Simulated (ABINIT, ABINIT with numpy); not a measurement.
# BP (scaled on purpose to 0.92 of the tabulated volume): electron–phonon self-energy of the band edges in ABINIT, part 3 of 3

Aim: the zero-point and thermal shift of the gap of BP (scaled on purpose to 0.92 of the tabulated volume) in non-adiabatic Allen–Heine–Cardona theory.

ABINIT 10.8.3; DFT LDA, scalar-relativistic, plane waves, PseudoDojo norm-conserving pseudopotentials.

So far. Step 8 (Bands for the sum, k-mesh 24×24×24): Against step 4 (now k-mesh 24×24×24), the gap on the mesh of this run goes from 1.17 eV to 1.09 eV. Step 9 (The electron–phonon self-energy, k-mesh 24×24×24, fine …): On the mass shell the zero-point shift moves by +0 meV from the mesh before. The band edge has moved to another point of the mesh, so part of the change comes from another state.

**10. Self-energy on 24×24×24, no Fröhlich term, k-mesh 24×24×24, fine mesh 24×24×24 (continued)**

Bands 1 to 4 are filled; E_QP and Z are left blank where the level sits near a pole and the linearised equation fails. Self energy, by row:

```
T (K)      k1      k2  k3  band  E_KS (eV)  E_QP (eV)  E_QP - E_KS (eV)  Re Sigma(E_KS) (eV)  Im Sigma(E_KS) (eV)      Z  Fan-Migdal (eV)  Debye-Waller (eV)
    0       0       0   0     2      8.261      8.316             0.055                0.059               -0.001  0.927           -0.742              0.801
    0       0       0   0     3      8.261      8.316             0.055                0.059               -0.001  0.927           -0.742              0.801
    0       0       0   0     4      8.261      8.316             0.055                0.059               -0.001  0.927           -0.742              0.801
    0       0       0   0     5      11.79          -                 -               -0.029               -0.066      -            -0.43              0.401
    0       0       0   0     6      11.79          -                 -               -0.029               -0.066      -            -0.43              0.401
    0       0       0   0     7      11.79          -                 -               -0.029               -0.066      -            -0.43              0.401
  300       0       0   0     2      8.261      8.323             0.062                0.069               -0.001  0.897            -1.08              1.149
  300       0       0   0     3      8.261      8.323             0.062                0.069               -0.001  0.897            -1.08              1.149
  300       0       0   0     4      8.261      8.323             0.062                0.069               -0.001  0.897            -1.08              1.149
  300       0       0   0     5      11.79          -                 -                -0.03                -0.08      -           -0.635              0.604
  300       0       0   0     6      11.79          -                 -                -0.03                -0.08      -           -0.635              0.604
  300       0       0   0     7      11.79          -                 -                -0.03                -0.08      -           -0.635              0.604
  600       0       0   0     2      8.261      8.343             0.082                0.099               -0.002   0.82           -1.742              1.842
  600       0       0   0     3      8.261      8.343             0.082                0.099               -0.002   0.82           -1.742              1.842
  600       0       0   0     4      8.261      8.343             0.082                0.099               -0.002   0.82           -1.742              1.842
  600       0       0   0     5      11.79          -                 -               -0.038               -0.116      -           -1.035              0.997
  600       0       0   0     6      11.79          -                 -               -0.038               -0.116      -           -1.035              0.997
  600       0       0   0     7      11.79          -                 -               -0.038               -0.116      -           -1.035              0.997
    0  0.4167  0.4167   0     3      4.026      4.029             0.004                0.006               -0.038  0.639           -0.497              0.502
    0  0.4167  0.4167   0     4      4.026      4.029             0.004                0.006               -0.038  0.639           -0.497              0.502
    0  0.4167  0.4167   0     5      9.356      9.317            -0.039               -0.041                    0  0.958           -0.215              0.174
  300  0.4167  0.4167   0     3      4.026      4.033             0.007                0.013                -0.05  0.579           -0.712              0.725
  300  0.4167  0.4167   0     4      4.026      4.033             0.007                0.013                -0.05  0.579           -0.712              0.725
  300  0.4167  0.4167   0     5      9.356      9.311            -0.045               -0.048               -0.001  0.948           -0.315              0.268
  600  0.4167  0.4167   0     3      4.026          -                 -                 0.02                -0.08      -           -1.147              1.167
  600  0.4167  0.4167   0     4      4.026          -                 -                 0.02                -0.08      -           -1.147              1.167
  600  0.4167  0.4167   0     5      9.356       9.29            -0.066               -0.068               -0.003  0.966           -0.515              0.447
```

Non-adiabatic Allen-Heine-Cardona theory, fixed cell. Shift of the fundamental gap, on the mass shell against temperature:

```
temperature (K)  shift of the fundamental gap, on the mass shell (meV)
              0                                                   -100
            100                                                   -102
            200                                                   -107
            300                                                   -117
            400                                                   -132
            500                                                   -149
            600                                                   -167
            700                                                   -189
            800                                                   -209
```

This run: without the analytic Froehlich term at the zone centre.

Side by side:

```
                                      quantity  this run  reference run on the same mesh  difference
      zero-point shift on the mass shell (meV)      -100                            -101           1
conduction shift (meV, on the mass shell, 0 K)       -41                             -42           1
                      gap shift at 300 K (meV)      -117                            -119           2
```

**11. Convergence with the mesh**

This step: DFT LDA, scalar-relativistic, plane waves, PseudoDojo norm-conserving pseudopotentials (ABINIT with numpy post-processing).

Hardware: a CPU of Arm Neoverse V1, shared host.

Fundamental gap on each mesh; potentials interpolated from the coarse mesh. Series, by row:

```
mesh of the sum  Kohn-Sham gap (eV)  zero-point shift, linearised quasiparticle equation (meV)  zero-point shift on the mass shell (meV)  the same without the Froehlich term at the zone centre (meV)  shift at 300 K on the mass shell (meV)  CPU time with the phonons (s)
          4x4x4               1.166                                                        -82                                      -112                                                          -149                                    -120                           3183
          8x8x8               1.147                                                        -96                                      -106                                                          -108                                    -120                           3231
       16x16x16               1.099                                                        -95                                      -101                                                          -100                                    -118                           3504
       24x24x24               1.095                                                        -95                                      -101                                                          -100                                    -119                           4167
```

**12. What came out**

| Quantity | Value |
| --- | --- |
| Kohn–Sham gap | 1.09 eV |
| zero-point shift of the gap, 4×4×4 wavevectors | -112 meV on the mass shell, -82 meV linearised |
| zero-point shift of the gap, 8×8×8 wavevectors | -106 meV on the mass shell, -96 meV linearised |
| zero-point shift of the gap, 16×16×16 wavevectors | -101 meV on the mass shell, -95 meV linearised |
| zero-point shift of the gap, 24×24×24 wavevectors | -101 meV on the mass shell, -95 meV linearised |
| shift at 300 K, densest mesh | -119 meV |

In words: Zero-point motion shifts the gap of BP (scaled on purpose to 0.92 of the tabulated volume) by -101 meV on the densest mesh, 9 % of the Kohn–Sham gap, and heating to 300 K adds -18 meV. The cell is of space group F-43m, at a pressure of 9 GPa at this level. On the densest mesh the valence top moves by +59 meV and the conduction bottom by -42 meV at 0 K. The last refinement of the mesh changed the shift by +0 meV, which is small against the shift. On the 4×4×4, 8×8×8 and 16×16×16 mesh the band edge falls on another point than on the densest one, so the state is not quite the same. Thermal expansion and anharmonic terms are left out, and cutoffs and meshes are modest. On the mass shell means the self-energy taken at the Kohn–Sham level; linearised means that value times the weight Z.

[Launcher and loader lines and one remark on files are left out of these logs.]

[Logs are printed without paths, hosts, clocks, repeated set-up lines and the standing remarks that a program may print on its own settings, such as how far it seeks lower states.]

[Hosts, paths, dates, database ids (printed as entryN), source tags and the programs' standing remarks are cut or masked in the printed files.]
